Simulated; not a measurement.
# Meshes and cutoff for the phonons of RbCl (Pm-3m), part 2 of 3

Wanted: convergence of the phonons of RbCl (Pm-3m) against cost.

DFT LDA, scalar-relativistic, plane waves, PAW; PAW set soft_1.

So far, highest frequency on the path or at a solved wavevector (cm⁻¹): step 3 (phonons on a q mesh) 183; step 4 (q mesh 2×2×2) 183. The relaxed cell has a = 3.785 Å (conventional setting).

## Step 7: Comparing the runs

Times are for 4 threads of Arm Neoverse V1, shared host. Results by setting:

```csv
no.,q mesh,k-mesh,mean frequency (cm⁻¹),zero-point energy per atom (meV),lowest frequency on the path (cm⁻¹),time,memory (GiB)
1,2×2×2,8×8×8,102.1,18.98,0,16 s,0.63
2,3×3×3,9×9×9,102.6,19.09,0,38 s,0.91
3,6×6×6,12×12×12,102.7,19.1,0,11 min,2.4
```

The phonon density of states has structure finer than the step of the table below, so its rows give means over 5 cm⁻¹, whole bins alone (the curve runs from 1 to 183 cm⁻¹). Peaks (cm⁻¹: height): 2×2×2, 8×8×8 57.0: 0.0808, 85.0: 0.0717, 91.0: 0.0564, 117.0: 0.0525, 147.0: 0.0894; 3×3×3, 9×9×9 57.0: 0.0790, 85.0: 0.0899, 119.0: 0.0533, 149.0: 0.0916; 6×6×6, 12×12×12 57.0: 0.0783, 79.0: 0.0637, 85.0: 0.0845, 119.0: 0.0536, 145.0: 0.0743.

The runs together. Phonon density of states against wavenumber; means over each step; values in 1/cm⁻¹/cell:

```csv
wavenumber (cm⁻¹),"2×2×2, 8×8×8","3×3×3, 9×9×9","6×6×6, 12×12×12"
5,8.9e-5,8.3e-5,8.2e-5
10,3.9e-4,4.0e-4,3.8e-4
15,0.00111,0.00106,1.0e-3
20,0.00217,0.00209,0.00201
25,0.00371,0.00347,0.00336
30,0.00567,0.00532,0.00516
35,0.00841,0.00783,0.00765
40,0.0121,0.0113,0.0112
45,0.0176,0.0165,0.0163
50,0.0264,0.0249,0.0247
55,0.0537,0.0519,0.0513
60,0.0727,0.0714,0.0711
65,0.0563,0.0563,0.0565
70,0.0538,0.0537,0.0541
75,0.0572,0.0572,0.0583
80,0.0541,0.0535,0.0567
85,0.0597,0.0668,0.0646
90,0.0514,0.0521,0.0512
95,0.0423,0.0418,0.0409
100,0.0355,0.0349,0.0340
105,0.0463,0.0430,0.0419
110,0.0471,0.0457,0.0450
115,0.0514,0.0518,0.0511
120,0.0488,0.0506,0.0505
125,0.0421,0.0435,0.0441
130,0.0405,0.0405,0.0420
135,0.0395,0.0377,0.0410
140,0.0397,0.0375,0.0432
145,0.0703,0.0605,0.0668
150,0.0609,0.0719,0.0581
155,0.0311,0.0349,0.0330
160,0.0239,0.0250,0.0258
165,0.0201,0.0208,0.0220
170,0.0130,0.0132,0.0137
175,0.00756,0.00745,0.00765
180,0.00324,0.00327,0.00334
```

The runs together, line C_V. C_V against temperature; values in J/mol-atom/K:

```csv
temperature (K),"2×2×2, 8×8×8","3×3×3, 9×9×9","6×6×6, 12×12×12"
0,0,0,0
50,13.1,13.0,13.0
100,20.6,20.6,20.6
150,22.9,22.8,22.8
200,23.7,23.7,23.7
250,24.2,24.1,24.1
300,24.4,24.4,24.4
350,24.5,24.5,24.5
400,24.6,24.6,24.6
450,24.7,24.7,24.7
500,24.7,24.7,24.7
550,24.8,24.8,24.8
600,24.8,24.8,24.8
650,24.8,24.8,24.8
700,24.8,24.8,24.8
750,24.9,24.9,24.9
800,24.9,24.9,24.9
850,24.9,24.9,24.9
900,24.9,24.9,24.9
950,24.9,24.9,24.9
1000,24.9,24.9,24.9
```

## Step 8: Another k mesh, k-mesh 2×2×2, q mesh 2×2×2

The k mesh is changed to 2×2×2 on a small fixed q mesh, to find the coarsest that serves.

input.yaml

```yaml
crystal:
  lattice:
    - [3.7848793224, 0.0, 0.0]
    - [0.0, 3.7848793224, 0.0]
    - [0.0, 0.0, 3.7848793224]
  atoms:
    - { symbol: Rb, position: [0.0, 0.0, 0.0] }
    - { symbol: Cl, position: [0.5, 0.5, 0.5] }
kpoints:
  mp_grid: { grid: [2, 2, 2] }
hamiltonian:
  xc: lda
  pseudopotentials: { kind: paw, paw: { folder: soft_1 }, xc_functional: pbe }
scf:
  occupations: { method: fixed }
output:
  eigenvalues: true
phonons:
  method: dfpt
  dielectric: true
  rigid_motions: translations
  qmesh: [2, 2, 2]
  temperatures: { t_max: 1000, t_step: 50 }
  qpath:
    path:
      - [[0.0, 0.0, 0.0], [0.0, 0.5, 0.0], [0.5, 0.5, 0.0], [0.0, 0.0, 0.0], [0.5, 0.5, 0.5], [0.0, 0.5, 0.0]]
      - [[0.5, 0.5, 0.5], [0.5, 0.5, 0.0]]
    npoints: 10
```

Started as:

```console
$ dft run input.yaml --threads 4 --pin off --max-ram 10240MiB --backend cpu --events-out ev --progress --plain --runs-dir out
```

Numbers of over 12 decimals in the logs are rounded to 6 here.

The program printed:

```text
[...]
Crystal: 2 atoms, lattice volume = 54.220 Å³
Basis set: ecut = 420 eV, 1045 PW (Γ), exchange–correlation on 54×54×54 points (8 copies of the dense FFT grid, shifted against one another)
Bands: 12, of which v1, the nominal top of the filled ones, is band 8 counted from 1 (7 counted from 0)
Symmetry: 48 space group operations
k-points: 6 of 8 (irreducible under 8 space group operations)
[...]
SCF iter   1: F=—  HF=-4219.191848 eV  |F-HF|=—  |Δ(HF+E_count)|=         —  Δρ=4.12e-2  dr2=1.62e0  ethr=3.10e-3  ⟨swp⟩=5.2  Hψ=396  notcnv=0  defer=5
[...]
SCF iter   8: F=-4218.529890 eV  HF=-4218.529890 eV  |F-HF|=1.82e-12  |Δ(HF+E_count)|=  2.30e-10  Δρ=8.27e-8  dr2=2.57e-12  ethr=1.00e-12  ⟨swp⟩=8.8  Hψ=531  notcnv=0
SCF 1 converged in 8 iterations: F = -4218.529890 eV  dr2 = 2.57e-12
[...]
DFPT response loops at Γ: preconditioner auto → none (the input reference at scf.mixing.eps_inf says where Resta's filter doesn't serve); β = 0.50; Broyden in place of MSR1
── the response to a field inside a basis, on 6×6×6 k-points: an SCF that follows is theirs, and a resumed run solves both again ──
Bands: 9, of which v1, the nominal top of the filled ones, is band 8 counted from 1 (7 counted from 0)
k-points: 10 of 216
[...]
Eigensolver: Dense (10 Hₖ)
SCF iter   1: F=—  HF=-4218.770277 eV  |F-HF|=—  |Δ(HF+E_count)|=         —  Δρ=3.69e-3  dr2=1.37e-2  ethr=1.00e-1
[...]
SCF iter   5: F=-4218.765904 eV  HF=-4218.765904 eV  |F-HF|=6.14e-9  |Δ(HF+E_count)|=   2.33e-7  Δρ=6.12e-6  dr2=1.19e-8  ethr=7.25e-9
SCF 1 converged in 5 iterations: F = -4218.765904 eV  dr2 = 1.19e-8
[...]
WARN: field response: ε∞ stands inside a basis, on 6×6×6 points; the force constants stand on the 2×2×2 k-mesh, whose period is 8.33 times the interband length at k = (0.0000, 0.0000, 0.0000), direct gap 5.073 eV, under 14: take them and everything formed from them as unconverged, and compare with a denser kpoints.mp_grid
[...]
SCF converged after 8 iterations
Free energy (F): -4218.529890 eV
[...]
Internal energy: -4218.529890 eV  (E = F + TS)
E sigma→0 (E₀):  -4218.529890 eV
Fermi energy:    3.528309 eV
[...]
--- Band table (eV; the first three rows and the last of 6) ---
  k-point 0: bands = [... 4 lower, -4.8088, 3.4506, 3.4506, 3.4506, 8.5238, 9.2025, 9.2025, 14.5994]
  k-point 1: bands = [... 4 lower, -4.6961, 1.6031, 3.2498, 3.2498, 10.7327, 11.9567, 12.1394, 12.9337]
  k-point 2: bands = [... 4 lower, -4.6220, 2.5783, 2.5783, 3.5283, 9.3395, 10.2110, 12.1597, 12.1597]
  k-point 5: bands = [... 4 lower, -5.2675, 1.9327, 1.9327, 1.9327, 13.2936, 13.2936, 13.2936, 13.5903]
--- Phonons (Γ-DFPT): 2 representative perturbations + reference, on 6 of 8 k-points (Σ response iterations 6) ---
  k mesh reduced under 8 symmetry operations, with k and −k counted as one. Each operation leaves every solved perturbation unchanged. A smaller set is not considered because the run solves the response to a homogeneous field
  ASR residual: 1.685e-4 → 0.000e0 eV/Å²; symmetrization residual: 1.946e-6 eV/Å²
  ASR residual per site (eV/Å²): 1.69e-4 4.41e-5
  Γ frequencies (cm⁻¹): 0.00 0.00 0.00 92.47 92.47 92.47
  ε∞ (high-frequency dielectric tensor):
        2.902606     0.000000     0.000000
        0.000000     2.902606     0.000000
        0.000000     0.000000     2.902606
  ε⁰ (static dielectric tensor: ions relaxed, cell fixed):
        9.346697    -0.000000     0.000000
       -0.000000     9.346697     0.000000
        0.000000     0.000000     9.346697
  ε⁰ − ε∞ (ionic part):
        6.444091    -0.000000     0.000000
       -0.000000     6.444091     0.000000
        0.000000     0.000000     6.444091
  softest optical mode at Γ: 92.47 cm⁻¹; the repairs (sum rule, projections) moved no ω² at Γ by more than (0.79 cm⁻¹)²
  Born effective charges Z* (e; rows j = field, columns β = displacement):
    site 0:
         1.23341    0.00000    0.00000
        -0.00000    1.23341    0.00000
         0.00000    0.00000    1.23341
    site 1:
        -1.23341   -0.00000    0.00000
         0.00000   -1.23341    0.00000
         0.00000    0.00000   -1.23341
  Z* charge neutrality: 1.971e-3 e pre-enforcement
  solved inside a basis spanned on kpoints, on 6×6×6 k-points, its susceptibility summed on 8×8×8: ε∞ is read to err by 6.7e-3, Z* by 4.7e-2 e (field_mesh: kpoints solves on kpoints); Z* is corrected for what the basis lacks
  optical modes at Γ without the LO–TO term, one row a degenerate level:
      ω (cm⁻¹)  modes    IR ((D/Å)²/amu)
         92.47      3             4.2021
  optical modes at Γ + LO–TO along q̂ = [1.0000, 0.0000, 0.0000]:
      ω (cm⁻¹)  modes    IR ((D/Å)²/amu)
         92.47      2             2.8014
        165.93      1             1.4007
  optical modes at Γ + LO–TO along q̂ = [0.0000, 1.0000, 0.0000]:
      ω (cm⁻¹)  modes    IR ((D/Å)²/amu)
         92.47      2             2.8014
        165.93      1             1.4007
  optical modes at Γ + LO–TO along q̂ = [0.0000, 0.0000, 1.0000]:
      ω (cm⁻¹)  modes    IR ((D/Å)²/amu)
         92.47      2             2.8014
        165.93      1             1.4007
--- Phonons (arbitrary-q DFPT): 4 irreducible q on the 2×2×2 mesh ---
[...]
interpolated dispersion: 63 rows × 6 modes
[...]
zero-point energy: 0.031921 eV/cell   skipped modes (ω ≤ 0): 10, of them read as no rigid motion or as one in doubt: 7 (2.271e-2 modes/cell left out, lowest -32.92 cm⁻¹)   left out of the sums: 3.91e-3 of the cell's modes: C_V's classical limit lies that fraction below 3 k_B per atom; for a crystal, a wire or a layer, F and S can be off by more, and a phonons.interpolated_qmesh denser along its periods is the remedy for the sampling
```

It took 5.8 s on 4 threads of Arm Neoverse V1, shared host; peak memory 0.48 GiB.

The run finished; it serves as a test, and its numbers are not taken as the result.

## Step 9: Another k mesh, k-mesh 4×4×4, q mesh 2×2×2

The k mesh is changed to 4×4×4 on a small fixed q mesh, to find the coarsest that serves.

Edit input.yaml of step 8 so:

```diff
@@ -9,3 +9,3 @@
 kpoints:
-  mp_grid: { grid: [2, 2, 2] }
+  mp_grid: { grid: [4, 4, 4] }
 hamiltonian:
```

The program printed:

```text
[...]
Crystal: 2 atoms, lattice volume = 54.220 Å³
Basis set: ecut = 420 eV, 1045 PW (Γ), exchange–correlation on 54×54×54 points (8 copies of the dense FFT grid, shifted against one another)
Bands: 12, of which v1, the nominal top of the filled ones, is band 8 counted from 1 (7 counted from 0)
Symmetry: 48 space group operations
k-points: 18 of 64 (irreducible under 8 space group operations, time reversal used)
[...]
SCF iter   1: F=—  HF=-4219.539785 eV  |F-HF|=—  |Δ(HF+E_count)|=         —  Δρ=4.50e-2  dr2=1.99e0  ethr=3.10e-3  ⟨swp⟩=5.9  Hψ=1244  notcnv=0  defer=25
[...]
SCF iter   8: F=-4218.763753 eV  HF=-4218.763753 eV  |F-HF|=9.09e-12  |Δ(HF+E_count)|=  4.27e-10  Δρ=1.54e-7  dr2=1.61e-11  ethr=1.00e-12  ⟨swp⟩=9.9  Hψ=1616  notcnv=0
SCF 1 converged in 8 iterations: F = -4218.763753 eV  dr2 = 1.61e-11
[...]
Bands: 9, of which v1, the nominal top of the filled ones, is band 8 counted from 1 (7 counted from 0)
k-points: 10 of 216
[...]
Eigensolver: Dense (10 Hₖ)
SCF iter   1: F=—  HF=-4218.765171 eV  |F-HF|=—  |Δ(HF+E_count)|=         —  Δρ=1.03e-4  dr2=6.82e-6  ethr=1.00e-1
[...]
SCF iter   3: F=-4218.765169 eV  HF=-4218.765169 eV  |F-HF|=2.80e-8  |Δ(HF+E_count)|=   2.95e-8  Δρ=2.52e-5  dr2=8.68e-8  ethr=3.07e-9
SCF 1 converged in 3 iterations: F = -4218.765169 eV  dr2 = 8.68e-8
[...]
SCF converged after 8 iterations
Free energy (F): -4218.763753 eV
[...]
Internal energy: -4218.763753 eV  (E = F + TS)
E sigma→0 (E₀):  -4218.763753 eV
Fermi energy:    3.394508 eV
[...]
--- Band table (eV; the first three rows and the last of 18) ---
  k-point 0: bands = [... 4 lower, -4.7804, 3.3224, 3.3224, 3.3224, 8.4960, 9.1965, 9.1965, 14.5979]
  k-point 1: bands = [... 4 lower, -4.7240, 2.2894, 3.2257, 3.2257, 9.7428, 9.9850, 10.7036, 14.3191]
  k-point 2: bands = [... 4 lower, -4.6660, 1.5048, 3.1233, 3.1233, 10.7469, 11.9151, 12.1056, 12.8845]
  k-point 17: bands = [... 4 lower, -5.2389, 1.8266, 1.8266, 1.8266, 13.2709, 13.2709, 13.2709, 13.5533]
[...]
ASR residual: 3.418e-4 → 0.000e0 eV/Å²; symmetrization residual: 3.434e-6 eV/Å²
  ASR residual per site (eV/Å²): 3.42e-4 5.19e-5
  Γ frequencies (cm⁻¹): 0.00 0.00 0.00 119.76 119.76 119.76
  ε∞ (high-frequency dielectric tensor):
        2.902424     0.000000     0.000000
        0.000000     2.902424     0.000000
        0.000000     0.000000     2.902424
  ε⁰ (static dielectric tensor: ions relaxed, cell fixed):
        6.744149    -0.000000    -0.000000
       -0.000000     6.744149     0.000000
       -0.000000     0.000000     6.744149
  ε⁰ − ε∞ (ionic part):
        3.841724    -0.000000    -0.000000
       -0.000000     3.841724     0.000000
       -0.000000     0.000000     3.841724
[...]
Born effective charges Z* (e; rows j = field, columns β = displacement):
    site 0:
         1.23343    0.00000   -0.00000
        -0.00000    1.23343    0.00000
         0.00000    0.00000    1.23343
    site 1:
        -1.23343   -0.00000    0.00000
         0.00000   -1.23343    0.00000
         0.00000    0.00000   -1.23343
  Z* charge neutrality: 2.132e-3 e pre-enforcement
[...]
optical modes at Γ without the LO–TO term, one row a degenerate level:
      ω (cm⁻¹)  modes    IR ((D/Å)²/amu)
        119.76      3             4.2023
  optical modes at Γ + LO–TO along q̂ = [1.0000, 0.0000, 0.0000]:
      ω (cm⁻¹)  modes    IR ((D/Å)²/amu)
        119.76      2             2.8015
        182.56      1             1.4008
  optical modes at Γ + LO–TO along q̂ = [0.0000, 1.0000, 0.0000]:
      ω (cm⁻¹)  modes    IR ((D/Å)²/amu)
        119.76      2             2.8015
        182.56      1             1.4008
  optical modes at Γ + LO–TO along q̂ = [0.0000, 0.0000, 1.0000]:
      ω (cm⁻¹)  modes    IR ((D/Å)²/amu)
        119.76      2             2.8015
        182.56      1             1.4008
--- Phonons (arbitrary-q DFPT): 4 irreducible q on the 2×2×2 mesh ---
[...]
interpolated dispersion: 63 rows × 6 modes
[...]
```

Wall time 8 s (4 threads); peak memory 0.5 GiB; 27 s of CPU time.

The run finished; it serves as a test, and its numbers are not taken as the result.

## Step 10: Another k mesh, k-mesh 6×6×6, q mesh 2×2×2

The k mesh is changed to 6×6×6 on a small fixed q mesh, to find the coarsest that serves.

Edit input.yaml of step 9 so:

```diff
@@ -9,3 +9,3 @@
 kpoints:
-  mp_grid: { grid: [4, 4, 4] }
+  mp_grid: { grid: [6, 6, 6] }
 hamiltonian:
```

The program printed:

```text
[...]
Crystal: 2 atoms, lattice volume = 54.220 Å³
Basis set: ecut = 420 eV, 1045 PW (Γ), exchange–correlation on 54×54×54 points (8 copies of the dense FFT grid, shifted against one another)
Bands: 12, of which v1, the nominal top of the filled ones, is band 8 counted from 1 (7 counted from 0)
Symmetry: 48 space group operations
k-points: 40 of 216 (irreducible under 8 space group operations, time reversal used)
[...]
optical modes at Γ + LO–TO along q̂ = [0.0000, 1.0000, 0.0000]:
      ω (cm⁻¹)  modes    IR ((D/Å)²/amu)
        120.03      2             2.8015
        182.73      1             1.4008
  optical modes at Γ + LO–TO along q̂ = [0.0000, 0.0000, 1.0000]:
      ω (cm⁻¹)  modes    IR ((D/Å)²/amu)
        120.03      2             2.8015
        182.73      1             1.4008
--- Phonons (arbitrary-q DFPT): 4 irreducible q on the 2×2×2 mesh ---
[...]
interpolated dispersion: 63 rows × 6 modes
[...]
[key lines of the parts left out:]
SCF converged after 8 iterations
Free energy (F): -4218.765952 eV
Fermi energy:    3.391619 eV
```

The job ended after 13 s (4 threads; peak memory 0.56 GiB; 47 s of CPU time).

Frequencies (cm⁻¹) solved at each irreducible wavevector; negative means imaginary. Frequencies by wavevector, by row:

```csv
q in reciprocal lattice units,star,mode 1,mode 2,mode 3,mode 4,mode 5,mode 6
0 0 0,1,0,0,0,120,120,120
0 0 -0.5,3,60.3,60.3,104.6,104.6,113.1,167.6
0 -0.5 -0.5,3,55.3,79,79,95.5,148.7,148.7
-0.5 -0.5 -0.5,1,86.2,86.2,86.2,144.2,144.2,144.2
```

The highest optical mode at the zone centre (no LO-TO term) is 120.0 cm⁻¹, -0.0 cm⁻¹ against the base run.

## Step 11: Another k mesh, q mesh 2×2×2

The k mesh is changed to 8×8×8 on a small fixed q mesh, to find the coarsest that serves.

Edit input.yaml of step 10 so:

```diff
@@ -9,3 +9,3 @@
 kpoints:
-  mp_grid: { grid: [6, 6, 6] }
+  mp_grid: { grid: [8, 8, 8] }
 hamiltonian:
```

The program printed:

```text
[...]
Crystal: 2 atoms, lattice volume = 54.220 Å³
Basis set: ecut = 420 eV, 1045 PW (Γ), exchange–correlation on 54×54×54 points (8 copies of the dense FFT grid, shifted against one another)
Bands: 12, of which v1, the nominal top of the filled ones, is band 8 counted from 1 (7 counted from 0)
Symmetry: 48 space group operations
k-points: 75 of 512 (irreducible under 8 space group operations, time reversal used)
[...]
optical modes at Γ + LO–TO along q̂ = [0.0000, 1.0000, 0.0000]:
      ω (cm⁻¹)  modes    IR ((D/Å)²/amu)
        120.04      2             2.8044
        182.79      1             1.4022
  optical modes at Γ + LO–TO along q̂ = [0.0000, 0.0000, 1.0000]:
      ω (cm⁻¹)  modes    IR ((D/Å)²/amu)
        120.04      2             2.8044
        182.79      1             1.4022
--- Phonons (arbitrary-q DFPT): 4 irreducible q on the 2×2×2 mesh ---
[...]
interpolated dispersion: 63 rows × 6 modes
[...]
[key lines of the parts left out:]
SCF converged after 8 iterations
Free energy (F): -4218.766001 eV
Fermi energy:    3.391523 eV
```

It took 19 s on 4 threads; peak memory 0.64 GiB.

Frequencies (cm⁻¹) solved at each irreducible wavevector; negative means imaginary. Frequencies by wavevector, by row:

```csv
q in reciprocal lattice units,star,mode 1,mode 2,mode 3,mode 4,mode 5,mode 6
0 0 0,1,0,0,0,120,120,120
0 0 -0.5,3,60.3,60.3,104.6,104.6,113.1,167.6
0 -0.5 -0.5,3,55.3,79,79,95.5,148.7,148.7
-0.5 -0.5 -0.5,1,86.2,86.2,86.2,144.3,144.3,144.3
```

The highest optical mode at the zone centre (no LO-TO term) is 120.0 cm⁻¹, +0.0 cm⁻¹ against the base run.

## Step 12: Another k mesh, k-mesh 12×12×12, q mesh 2×2×2

The k mesh is changed to 12×12×12 on a small fixed q mesh, to find the coarsest that serves.

Edit input.yaml of step 11 so:

```diff
@@ -9,3 +9,3 @@
 kpoints:
-  mp_grid: { grid: [8, 8, 8] }
+  mp_grid: { grid: [12, 12, 12] }
 hamiltonian:
```

The program printed:

```text
[...]
Crystal: 2 atoms, lattice volume = 54.220 Å³
Basis set: ecut = 420 eV, 1045 PW (Γ), exchange–correlation on 54×54×54 points (8 copies of the dense FFT grid, shifted against one another)
Bands: 12, of which v1, the nominal top of the filled ones, is band 8 counted from 1 (7 counted from 0)
Symmetry: 48 space group operations
k-points: 196 of 1728 (irreducible under 8 space group operations, time reversal used)
[...]
optical modes at Γ + LO–TO along q̂ = [0.0000, 1.0000, 0.0000]:
      ω (cm⁻¹)  modes    IR ((D/Å)²/amu)
        120.04      2             2.8044
        182.78      1             1.4022
  optical modes at Γ + LO–TO along q̂ = [0.0000, 0.0000, 1.0000]:
      ω (cm⁻¹)  modes    IR ((D/Å)²/amu)
        120.04      2             2.8044
        182.78      1             1.4022
--- Phonons (arbitrary-q DFPT): 4 irreducible q on the 2×2×2 mesh ---
[...]
interpolated dispersion: 63 rows × 6 modes
[...]
[key lines of the parts left out:]
SCF converged after 8 iterations
Free energy (F): -4218.766002 eV
Fermi energy:    3.391519 eV
```

Run time: 47 s. Hardware: 4 threads; peak memory 0.96 GiB.

The highest optical mode at the zone centre (no LO-TO term) is 120.0 cm⁻¹, +0.0 cm⁻¹ against the base run.

## Step 13: The series together

Times are for 4 threads of Arm Neoverse V1, shared host. The runs compared:

```csv
no.,k-mesh,lowest mode on the q mesh (acoustic modes at Γ apart) (cm⁻¹),highest frequency on the path or at a solved wavevector (cm⁻¹),time,memory (GiB)
1,6×6×6,55.29,182.7,13 s,0.56
2,8×8×8,55.3,182.8,19 s,0.64
3,12×12×12,55.3,182.8,47 s,0.96
```

The runs together. The phonon density of states by wavenumber; read off at these points; values in 1/cm⁻¹/cell:

```csv
wavenumber (cm⁻¹),6×6×6,8×8×8,12×12×12
1.0,0,0,0
5.0,8.0e-5,8.0e-5,8.0e-5
11.0,4.6e-4,4.6e-4,4.6e-4
15.0,0.00109,0.00109,0.00109
21.0,0.00242,0.00242,0.00242
25.0,0.00369,0.00369,0.00369
31.0,0.00608,0.00608,0.00608
35.0,0.00834,0.00834,0.00834
41.0,0.0130,0.0130,0.0130
45.0,0.0174,0.0174,0.0174
51.0,0.0284,0.0284,0.0284
55.0,0.0488,0.0488,0.0488
57.0,0.0809,0.0809,0.0809
61.0,0.0687,0.0687,0.0687
65.0,0.0554,0.0554,0.0554
69.0,0.0533,0.0533,0.0533
75.0,0.0557,0.0557,0.0557
77.0,0.0616,0.0615,0.0615
79.0,0.0573,0.0573,0.0573
85.0,0.0715,0.0717,0.0717
89.0,0.0477,0.0477,0.0477
91.0,0.0563,0.0564,0.0564
95.0,0.0398,0.0398,0.0398
99.0,0.0341,0.0341,0.0341
105.0,0.0511,0.0511,0.0511
109.0,0.0449,0.0449,0.0449
115.0,0.0517,0.0517,0.0517
119.0,0.0518,0.0519,0.0519
123.0,0.0424,0.0424,0.0424
129.0,0.0403,0.0404,0.0404
133.0,0.0404,0.0404,0.0404
139.0,0.0396,0.0395,0.0395
143.0,0.0437,0.0434,0.0434
147.0,0.0895,0.0895,0.0895
149.0,0.0752,0.0755,0.0755
153.0,0.0356,0.0356,0.0356
159.0,0.0248,0.0248,0.0248
163.0,0.0213,0.0213,0.0213
169.0,0.0139,0.0139,0.0139
173.0,0.00905,0.00906,0.00906
179.0,0.00449,0.00452,0.00451
183.0,6.0e-5,7.0e-5,7.0e-5
```

The runs together, line C_V. Table of C_V, 6×6×6 = 8×8×8 = 12×12×12 by temperature:

```csv
temperature (K),"C_V, 6×6×6 = 8×8×8 = 12×12×12 (J/mol-atom/K)"
0,0
50,13.1
100,20.6
150,22.9
200,23.7
250,24.2
300,24.4
350,24.5
400,24.6
450,24.7
500,24.7
550,24.8
600,24.8
650,24.8
700,24.8
750,24.9
800,24.9
850,24.9
900,24.9
950,24.9
1000,24.9
```

[end of part 2 of 3]

[Logs are printed without paths, hosts, clocks, repeated set-up lines and the standing remarks that a program may print on its own settings, such as how far it seeks lower states.]

[Hosts, paths, dates, database ids (printed as entryN), source tags and the programs' standing remarks are cut or masked in the printed files.]
